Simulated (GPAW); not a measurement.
## A GW chain in GPAW: GaN (F-43m)

Aim: the G0W0 gap of GaN (F-43m) on PBE, step by step.

Calculated with GPAW 26.7.0; PBE and many-body steps on it, plane waves.

**The experiments to reproduce.**

- Gap 3.23 eV: absorption onset (direct gap at Gamma) of unexcited film, from imaginary part of dielectric function; spectroscopic ellipsometry (steady-state reference of time-resolved measurement); 300 K; film on 3C-SiC/Si(001) (“Femtosecond pump-probe absorption edge spectroscopy of cubic GaN”, 2022, arxiv:2206.02223).

## (1) The starting structure

Symmetry: F-43m, No. 216, cubic system. Conventional cell: a = 4.507 Å, b = 4.507 Å, c = 4.507 Å, α = 90.00°, β = 90.00°, γ = 90.00°. Ga has 4 N at 1.95 Å nearest. Nearest to N lie 4 Ga at 1.95 Å. Farther neighbours and most contacts between anions are not listed.

The cell and positions are those that the Materials Project relaxed with its own functionals (PBE, PBE+U or r2SCAN), kept fixed. This is not the form that GaN usually takes at ambient conditions.

## (2) Ground state

This step: GPAW 26.7.0; DFT, PBE, plane waves, PAW.

The ground-state density comes first.

The input, run.py:

```python
import json
import numpy as np
from gpaw.mpi import world
from ase import Atoms
from gpaw import GPAW, PW, FermiDirac

atoms = Atoms(['Ga', 'N'],
    cell=[[0.0000000000, 2.2535006075, 2.2535006075],
      [2.2535006075, 0.0000000000, 2.2535006075],
      [2.2535006075, 2.2535006075, 0.0000000000]],
    scaled_positions=[[0.0000000000, 0.0000000000, 0.0000000000],
      [0.7500000000, 0.7500000000, 0.7500000000]],
    pbc=(True, True, True))
calc = GPAW(mode=PW(600),
    xc='PBE',
    kpts={'size': (10, 10, 10), 'gamma': True},
    occupations=FermiDirac(0.001),
    nbands=-7,
    convergence={'density': 1e-6, 'bands': -3},
    maxiter=100,
    txt='gs.txt')
atoms.calc = calc
res = {'energy': atoms.get_potential_energy()}
kpts = calc.get_ibz_k_points()
res['kpts'] = kpts
res['eigenvalues'] = [calc.get_eigenvalues(kpt=k) for k in range(len(kpts))]
res['n_electrons'] = calc.get_number_of_electrons()
calc.write('gs.gpw')

if world.rank == 0:
    with open('result.json', 'w') as f:
        json.dump(res, f, default=lambda x: x.tolist())
```

Started as:

```sh
> mpirun -n 4 gpaw python run.py
```

What it wrote:

```text
__  _  _
 | _ |_)|_||  |
 |__||  | ||/\| - 26.7.0

Input parameters:
  mode=PW(ecut=600.0),
  convergence={'density': 1e-06, 'bands': -3},
  kpts=MonkhorstPack(size=(10, 10, 10), gamma=True),
  maxiter=100,
  nbands=-7,
  occupations=Occupations(name='fermi-dirac', width=0.001, fixmagmom=False),
  xc=XC(name='PBE')
  [... matrices ...]
Diagonalizing LCAO Hamiltonian
Converting LCAO to pw mode

                  N

       Ga

Atoms  # Å, Bohr magnetons
|   | symbol |        x |        y |        z |    initial magnetic moments |
| 0 |     Ga | 0.000000 | 0.000000 | 0.000000 | ( 0.0000,  0.0000,  0.0000) |
| 1 |      N | 3.380251 | 3.380251 | 3.380251 | ( 0.0000,  0.0000,  0.0000) |

Unit cell  # Å
| periodic |        x |        y |        z |  lengths |    angles |
|      yes | 0.000000 | 2.253501 | 2.253501 | 3.186931 | 60.000000 |
|      yes | 2.253501 | 0.000000 | 2.253501 | 3.186931 | 60.000000 |
|      yes | 2.253501 | 2.253501 | 0.000000 | 3.186931 | 60.000000 |

Number of symmetries: 24
Symmetry operations  # r_c * U_cc + t_c -> r_c
|    | kind |            matrix            |
|  0 |  E   |  1, 0, 0,  0, 1, 0,  0, 0, 1 |
|  1 |  σ   |  1, 0, 0,  0, 0, 1,  0, 1, 0 |
|  2 |  σ   |  1, 0,-1,  0, 1,-1,  0, 0,-1 |
|  3 |  C3  |  1, 0,-1,  0, 0,-1,  0, 1,-1 |
|  4 |  C3  |  1,-1, 0,  0,-1, 1,  0,-1, 0 |
|  5 |  σ   |  1,-1, 0,  0,-1, 0,  0,-1, 1 |
|  6 |  σ   |  0, 1, 0,  1, 0, 0,  0, 0, 1 |
|  7 |  C3  |  0, 1, 0,  0, 0, 1,  1, 0, 0 |
|  8 |  C2  |  0, 1,-1,  1, 0,-1,  0, 0,-1 |
|  9 |  S4  |  0, 1,-1,  0, 0,-1,  1, 0,-1 |
| 10 |  C3  |  0, 0, 1,  1, 0, 0,  0, 1, 0 |
| 11 |  σ   |  0, 0, 1,  0, 1, 0,  1, 0, 0 |
| 12 |  S4  |  0, 0,-1,  1, 0,-1,  0, 1,-1 |
| 13 |  C3  |  0, 0,-1,  0, 1,-1,  1, 0,-1 |
| 14 |  S4  |  0,-1, 1,  1,-1, 0,  0,-1, 0 |
| 15 |  C2  |  0,-1, 1,  0,-1, 0,  1,-1, 0 |
| 16 |  C3  |  0,-1, 0,  1,-1, 0,  0,-1, 1 |
| 17 |  S4  |  0,-1, 0,  0,-1, 1,  1,-1, 0 |
| 18 |  S4  | -1, 1, 0, -1, 0, 1, -1, 0, 0 |
| 19 |  C3  | -1, 1, 0, -1, 0, 0, -1, 0, 1 |
| 20 |  C3  | -1, 0, 1, -1, 1, 0, -1, 0, 0 |
| 21 |  S4  | -1, 0, 1, -1, 0, 0, -1, 1, 0 |
| 22 |  σ   | -1, 0, 0, -1, 1, 0, -1, 0, 1 |
| 23 |  C2  | -1, 0, 0, -1, 0, 1, -1, 1, 0 |

BZ-sampling:
  Number of BZ points: 1000
  Number of IBZ points: 47

  Monkhorst-Pack size: [10, 10, 10]
  Monkhorst-Pack shift: [0.05, 0.05, 0.05]

K-points  # in reciprocal-cell coordinates
|     |                                coordinates |     weight |
|   0 | (  0.00000000,   0.00000000,   0.00000000) | 0.00100000 |
|   1 | (  0.10000000,   0.10000000,   0.00000000) | 0.00600000 |
|   2 | (  0.10000000,   0.10000000,   0.10000000) | 0.00800000 |
|   3 | (  0.20000000,   0.10000000,   0.10000000) | 0.01200000 |
|   4 | (  0.20000000,   0.20000000,   0.00000000) | 0.00600000 |
|   5 | (  0.20000000,   0.20000000,   0.10000000) | 0.02400000 |
|   6 | (  0.20000000,   0.20000000,   0.20000000) | 0.00800000 |
|   7 | (  0.30000000,   0.20000000,   0.10000000) | 0.02400000 |
|   8 | (  0.30000000,   0.20000000,   0.20000000) | 0.02400000 |
|   9 | (  0.30000000,   0.30000000,   0.00000000) | 0.00600000 |
| ... |                                            |            |
|  46 | (  0.50000000,   0.50000000,   0.50000000) | 0.00400000 |

Plane wave coefficients: 785
Cutoff: 600.0 eV

Spin-components: 1 (collinear spins)
Bands:           11
Projectors:      10
Spin-degeneracy: 2
Datatype:        complex128

  Storage: CPU
  Wave functions: 6_195_728 bytes (1_548_932 per core)
  Projectors: 11_828_208 bytes (2_957_052 per core)
  [... matrices ...]
Parallelization:
  kpt:    4
  domain: 1
  band:   1

Density:
  Valence electrons: 8.0
  Components: 1
  Grid points: [20 20 20]
  Charge: 0.0  # |e|

Potential:
  Grid points: [20 20 20]

species:
  Ga:
    name:    Gallium
    Z:       31.0
    valence: 3
    core:    28
    charge:  0.0  # [|e|]
    compensation charges:
      type: gauss
      rc: 0.37  # [Å]
      lmax: 2
    cutoffs:
      filter: 2.06  # [Å]
      core: 4.17  # [Å]
    projectors
    | kind |    occ | energy [eV] | rcut [Å] |
    |   4s |  2.000 |      -8.945 |    1.164 |
    |   4p |  1.000 |      -2.580 |    1.164 |
    |    s |        |      18.266 |    1.164 |
    |    p |        |      24.631 |    1.164 |
    |    d |        |       0.000 |    1.164 |

    Using partial waves for Ga as LCAO basis

  N:
    name:    Nitrogen
    Z:       7.0
    valence: 5
    core:    2
    charge:  0.0  # [|e|]
    compensation charges:
      type: gauss
      rc: 0.18  # [Å]
      lmax: 2
    cutoffs:
      filter: 1.11  # [Å]
      core: 0.96  # [Å]
    projectors
    | kind |    occ | energy [eV] | rcut [Å] |
    |   2s |  2.000 |     -18.583 |    0.603 |
    |   2p |  3.000 |      -7.089 |    0.529 |
    |    s |        |       8.629 |    0.603 |
    |    p |        |      20.123 |    0.529 |
    |    d |        |       0.000 |    0.577 |

    Using partial waves for N as LCAO basis

Reference energy: -54366.393033  # eV

eigensolver:
  PPCG
  Converge bands: -3
  niter=2

density mixing:
  MSR1-Mixer
  Pratt-step length: 0.05
  Maximum mixing coefficient: 0.75
  Old densities: 10
  SVD Regularization: 0.005
  Good broyden scale: 1.0
  Trust region scale: 1.0
  Backstep threshold: 4.0
  History deletion threshold: 6.0
  Fourier metric: weight=20.0, sigma=0.015

occupation numbers:
  Fermi-Dirac:
    width: 0.0010  # eV

poisson solver:
  ecut: 4800.0  # eV

xc functional:
  name: PBE with 2 nearest neighbor stencil

Initialization done in: 1.054 s

convergence criteria:
- Maximum integral of absolute [dens]ity change: 1e-06 electrons / valence electron
- Maximum [total energy] change in last 3 cyles: 0.0005 eV / valence electron
- Maximum integral of absolute [eigenst]ate change: 4e-08 eV^2 / valence electron
maximum number of iterations: 100

SCF iterations
|iter     |     time |      energy | eigst |  dens |
|iter:   1|  |  -13.685409 | +0.97 |       |
|iter:   2|  |  -13.208588 | -0.66 | -0.57 |
|iter:   3|  |  -11.922581 | -0.53 | -0.62 |
|iter:   4|  |  -11.920953 | -3.00 | -1.30 |
|iter:   5|  |  -11.921709c| -3.17 | -1.57 |
|iter:   6|  |  -11.921735c| -5.19 | -2.84 |
|iter:   7|  |  -11.921748c| -5.70 | -3.17 |
|iter:   8|  |  -11.921748c| -7.73c| -4.37 |
|iter:   9|  |  -11.921748c| -7.44c| -4.86 |
|iter:  10|  |  -11.921748c| -8.80c| -5.93 |
|iter:  11|  |  -11.921748c| -9.51c| -6.62c|

Converged in 11 steps
SCF loop duration: 2.041 s (0.186 s/step)
Energy contributions relative to reference atoms: (reference = -54366.393033)
  [... matrices ...]
Energy contributions:
  Kinetic:          33.007655
  Coulomb:         -28.740043
  Zero:              0.056681
  External:          0.000000
  Xc:              -16.246041
  Entropy:          -0.000000
  Spinorbit:         0.000000
  ----------------------------
  Free energy:     -11.921748
  Extrapolated:    -11.921748

dipole moment: (-10.170397, -10.170397, -10.170397)  # |e|*Ang

Fermi level: 6.608
Eigenvalues  # (at kpt = [0.000, 0.000, 0.000])
| band index |      eig [eV] | occ [0-2] |
|          0 |        -9.481 |     2.000 |
|          1 |         6.408 |     2.000 |
|          2 |         6.408 |     2.000 |
|          3 |         6.408 |     2.000 |
|          4 |         8.212 |     0.000 |
|          5 |        16.801 |     0.000 |
|          6 |        16.801 |     0.000 |
|          7 |        16.801 |     0.000 |
|          8 |        24.093 |     0.000 |
|          9 |        24.823 |     0.000 |
|         10 |        24.843 |     0.000 |

Gap: 1.804 eV
Transition (v -> c):
  (s=0, k=0, n=3, [0.00, 0.00, 0.00]) -> (s=0, k=0, n=4, [0.00, 0.00, 0.00])
No difference between direct/indirect transitions
# Writing to gs.gpw (mode='')
  [... matrices ...]
```

Wall time 4.8 s (4 MPI ranks of Arm Neoverse V1, shared host); peak memory 0.59 GiB; 19 s of CPU time.

This step gave:

| Quantity | Value |
| --- | --- |
| total energy | -11.92 eV |
| gap | 1.804 eV |
| k of the valence top | 0, 0, 0 |
| k of the conduction bottom | 0, 0, 0 |
| least direct gap | 1.804 eV |

The gap is direct, at Γ.

## (3) Bands along the symmetry lines

The cheap functional maps the bands first; the places of the edges decide which points the dearer methods must see.

The input, run.py:

```python
import json
import numpy as np
from gpaw.mpi import world
from gpaw import GPAW

path = [[0.000000, 0.000000, 0.000000],
    [-0.062500, -0.062500, 0.000000],
    [-0.125000, -0.125000, 0.000000],
    [-0.187500, -0.187500, 0.000000],
    [-0.250000, -0.250000, 0.000000],
    [-0.312500, -0.312500, 0.000000],
    [-0.375000, -0.375000, 0.000000],
    [-0.437500, -0.437500, 0.000000],
    [-0.500000, -0.500000, 0.000000],
    [-0.484375, -0.484375, 0.031250],
    [-0.468750, -0.468750, 0.062500],
    [-0.453125, -0.453125, 0.093750],
    [-0.437500, -0.437500, 0.125000],
    [-0.421875, -0.421875, 0.156250],
    [-0.406250, -0.406250, 0.187500],
    [-0.390625, -0.390625, 0.218750],
    [-0.375000, -0.375000, 0.250000],
    [-0.375000, 0.000000, 0.375000],
    [-0.328125, 0.000000, 0.328125],
    [-0.281250, 0.000000, 0.281250],
    [-0.234375, 0.000000, 0.234375],
    [-0.187500, 0.000000, 0.187500],
    [-0.140625, 0.000000, 0.140625],
    [-0.093750, 0.000000, 0.093750],
    [-0.046875, 0.000000, 0.046875],
    [0.000000, 0.000000, 0.000000],
    [0.000000, 0.000000, 0.062500],
    [0.000000, 0.000000, 0.125000],
    [0.000000, 0.000000, 0.187500],
    [0.000000, 0.000000, 0.250000],
    [0.000000, 0.000000, 0.312500],
    [0.000000, 0.000000, 0.375000],
    [0.000000, 0.000000, 0.437500],
    [0.000000, 0.000000, 0.500000],
    [-0.062500, -0.031250, 0.468750],
    [-0.125000, -0.062500, 0.437500],
    [-0.187500, -0.093750, 0.406250],
    [-0.250000, -0.125000, 0.375000],
    [-0.312500, -0.156250, 0.343750],
    [-0.375000, -0.187500, 0.312500],
    [-0.437500, -0.218750, 0.281250],
    [-0.500000, -0.250000, 0.250000],
    [-0.500000, -0.281250, 0.218750],
    [-0.500000, -0.312500, 0.187500],
    [-0.500000, -0.343750, 0.156250],
    [-0.500000, -0.375000, 0.125000],
    [-0.500000, -0.406250, 0.093750],
    [-0.500000, -0.437500, 0.062500],
    [-0.500000, -0.468750, 0.031250],
    [-0.500000, -0.500000, 0.000000]]
calc = GPAW('gs.gpw').fixed_density(kpts=path,
    symmetry='off',
    nbands=14,
    convergence={'bands': 10},
    txt='bands.txt')
res = {}
kpts = calc.get_ibz_k_points()
res['kpts'] = kpts
res['eigenvalues'] = [calc.get_eigenvalues(kpt=k) for k in range(len(kpts))]
res['n_electrons'] = calc.get_number_of_electrons()

if world.rank == 0:
    with open('result.json', 'w') as f:
        json.dump(res, f, default=lambda x: x.tolist())
```

Started as:

```sh
> mpirun -n 4 gpaw python run.py
```

What it wrote:

```text
Diagonalizing LCAO Hamiltonian
Converting LCAO to pw mode
convergence criteria:
- Maximum integral of absolute [eigenst]ate change: 4e-08 eV^2 / valence electron
maximum number of iterations: 100

SCF iterations
|iter     |     time |      energy | eigst |  dens |
|iter:   1|  |             | +2.21 |       |
|iter:   2|  |             | +0.58 |       |
|iter:   3|  |             | -1.18 |       |
|iter:   4|  |             | -2.97 |       |
|iter:   5|  |             | -4.72 |       |
|iter:   6|  |             | -6.31 |       |
|iter:   7|  |             | -7.64c|       |
SCF steps: 7
  __  _  _
 | _ |_)|_||  |
 |__||  | ||/\| - 26.7.0

Input parameters:
  mode=PW(ecut=600.0),
  convergence={'bands': 10},
  gpts=array([20, 20, 20]),
  kpts=KPoints(kpts=array([[ 0.      ,  0.      ,  0.      ],
         [-0.0625  , -0.0625  ,  0.      ],
         [-0.125   , -0.125   ,  0.      ],
         [-0.1875  , -0.1875  ,  0.      ],
[...]
[-0.484375, -0.484375,  0.03125 ],
[...]
[-0.453125, -0.453125,  0.09375 ],
[...]
[-0.421875, -0.421875,  0.15625 ],
[...]
[-0.390625, -0.390625,  0.21875 ],
[...]
[-0.328125,  0.      ,  0.328125],
[...]
[-0.234375,  0.      ,  0.234375],
[...]
[-0.140625,  0.      ,  0.140625],
[...]
[-0.046875,  0.      ,  0.046875],
         [ 0.      ,  0.      ,  0.      ],
         [ 0.      ,  0.      ,  0.0625  ],
         [ 0.      ,  0.      ,  0.125   ],
[...]
[ 0.      ,  0.      ,  0.4375  ],
         [ 0.      ,  0.      ,  0.5     ],
[...]
[-0.5     , -0.4375  ,  0.0625  ],
         [-0.5     , -0.46875 ,  0.03125 ],
         [-0.5     , -0.5     ,  0.      ]])),
  maxiter=100,
  nbands=14,
  occupations=Occupations(name='fermi-dirac', width=0.001, fixmagmom=False),
  parallel={},
  symmetry=Symmetry(point_group=False, time_reversal=False),
  xc=XC(name='PBE')
```

It took 4.1 s on 4 MPI ranks; peak memory 0.61 GiB; 16 s of CPU time.

Numbers from this step:

```yaml
gap: 1.804 eV
k_of_the_valence_top: 0, 0, 0
k_of_the_conduction_bottom: 0, 0, 0
least_direct_gap: 1.804 eV
```

The gap is 1.804 eV, as in the run before at this level.

The electronic bands at the labelled points (eV, zero at the top of the highest filled band; v1 is the highest filled band, c1 the lowest empty one):

```csv
point,v4,v3,v2,v1,c1,c2,c3,c4
Γ,-15.89,0.00,0.00,0.00,1.80,10.39,10.39,10.39
halfway,-14.69,-3.55,-1.49,-1.49,4.66,7.49,11.58,12.08
X,-12.88,-6.18,-2.66,-2.66,3.38,6.75,11.79,13.99
halfway,-12.86,-6.06,-3.32,-2.52,3.98,7.21,11.65,13.63
U,-12.88,-5.83,-4.26,-2.15,5.05,7.98,11.14,12.89
jump to K,-12.88,-5.83,-4.26,-2.15,5.05,7.98,11.14,12.89
halfway,-14.58,-4.30,-2.13,-0.53,5.31,8.59,9.70,11.21
Γ,-15.89,0.00,0.00,0.00,1.80,10.39,10.39,10.39
halfway,-14.99,-3.95,-0.52,-0.52,4.15,8.89,10.84,10.84
L,-13.62,-6.99,-0.96,-0.96,4.72,8.82,10.41,10.41
halfway,-13.24,-6.37,-3.02,-1.76,6.72,7.10,10.18,11.74
W,-12.78,-5.63,-3.76,-3.58,6.30,8.52,10.34,11.15
halfway,-12.84,-5.95,-3.18,-3.16,4.63,7.58,11.53,12.33
X,-12.88,-6.18,-2.66,-2.66,3.38,6.75,11.79,13.99
```

The electronic bands as a text plot (rows in eV, shown from -8.0 to 7.8 only):

```
    7.5 |     ++       ++   ++                       + +     ++
    6.8 |       +++++++     ++                        ++       ++
    6.2 |                  +  ++                     +  ++++
    5.5 |                       +                   +       +
    4.8 |     ++         ++                    +++++         +
    4.2 |    +  +++    ++        ++         +++               +
    3.5 |  ++      ++++            ++      +                   ++
    2.9 |                                ++
    2.2 | +                          +  +
    1.5 |+                            ++
    0.9 |
    0.2 |*                           ****
   -0.4 | ***                   ******  *******
   -1.1 |    *              **** **            *******
   -1.7 |  ** ****         *       **    **         * *
   -2.4 |    *    *********     *                    * **       *
   -3.1 |             **      ** **        *          *  *   ***
   -3.7 |     **        *   **              *          ******
   -4.4 |       **       ***    *
   -5.0 |         *           **             **
   -5.7 |          **   ******                          ******
   -6.4 |            ***                       *     ***      ***
   -7.0 |                                       *****
   -7.7 |
         Γ           X  U|K            Γ         L        W     X
```

## (4) Empty states on the mesh, 6×6×6 mesh, 350 bands

The sums over transitions need many empty states on a uniform mesh; this step solves for them.

The input, run.py:

```python
import json
import numpy as np
from gpaw.mpi import world
from gpaw import GPAW

calc = GPAW('gs.gpw').fixed_density(kpts={'size': (6, 6, 6), 'gamma': True},
    parallel={'domain': 1, 'band': 1},
    txt='nscf.txt')
calc.diagonalize_full_hamiltonian(nbands=350)
calc.write('full.gpw', mode='all')
res = {}
kpts = calc.get_ibz_k_points()
res['kpts'] = kpts
res['eigenvalues'] = [calc.get_eigenvalues(kpt=k) for k in range(len(kpts))]
res['n_electrons'] = calc.get_number_of_electrons()

if world.rank == 0:
    with open('result.json', 'w') as f:
        json.dump(res, f, default=lambda x: x.tolist())
```

Started as:

```sh
> mpirun -n 4 gpaw python run.py
```

What it wrote:

```text
Diagonalizing LCAO Hamiltonian
Converting LCAO to pw mode
convergence criteria:
- Maximum integral of absolute [eigenst]ate change: 4e-08 eV^2 / valence electron
maximum number of iterations: 100

SCF iterations
|iter     |     time |      energy | eigst |  dens |
|iter:   1|  |             | +1.02 |       |
|iter:   2|  |             | -0.56 |       |
|iter:   3|  |             | -2.64 |       |
|iter:   4|  |             | -4.68 |       |
|iter:   5|  |             | -6.60 |       |
|iter:   6|  |             | -7.67c|       |
SCF steps: 6
  __  _  _
 | _ |_)|_||  |
 |__||  | ||/\| - 26.7.0

Input parameters:
  mode=PW(ecut=600.0),
  convergence={'density': 1e-06, 'bands': -3},
  gpts=array([20, 20, 20]),
  kpts=MonkhorstPack(size=(6, 6, 6), gamma=True),
  maxiter=100,
  nbands=11,
  occupations=Occupations(name='fermi-dirac', width=0.001, fixmagmom=False),
  parallel={'domain': 1, 'band': 1},
  xc=XC(name='PBE')
Matrix size: 773x773
# Writing to full.gpw (mode='all')
  [... matrices ...]

timing:  # [seconds]
  Total: 3.025  # ━━━━━━━━━━━━━━━━━━━━━━━━━━━━━━━━━━━━━━━━━━━━━━━━━━━━━━━━━━━
```

Elapsed: 6.1 s, on 4 MPI ranks; peak memory 0.83 GiB.

Numbers from this step:

| Item | Value |
| --- | --- |
| gap | 1.804 eV |
| k of the valence top | 0, 0, 0 |
| k of the conduction bottom | 0, 0, 0 |
| least direct gap | 1.804 eV |
| k points computed | 16 |
| lowest point of the top converged band, above the valence top | 338.2074 eV |

On this mesh the gap is 1.804 eV.

(Continued in part 2 of 2.)

[Paths, hosts, dates, memory and timing lines, banners, echoed tables and standing remarks are left out of the program output.]

[Logs are printed without paths, hosts, clocks, repeated set-up lines and the standing remarks that a program may print on its own settings, such as how far it seeks lower states.]

[Runs of the session that timed out or met a known fault of the program may be left out.]

[Hosts, paths, dates, database ids (printed as entryN), source tags and the programs' standing remarks are cut or masked in the printed files.]
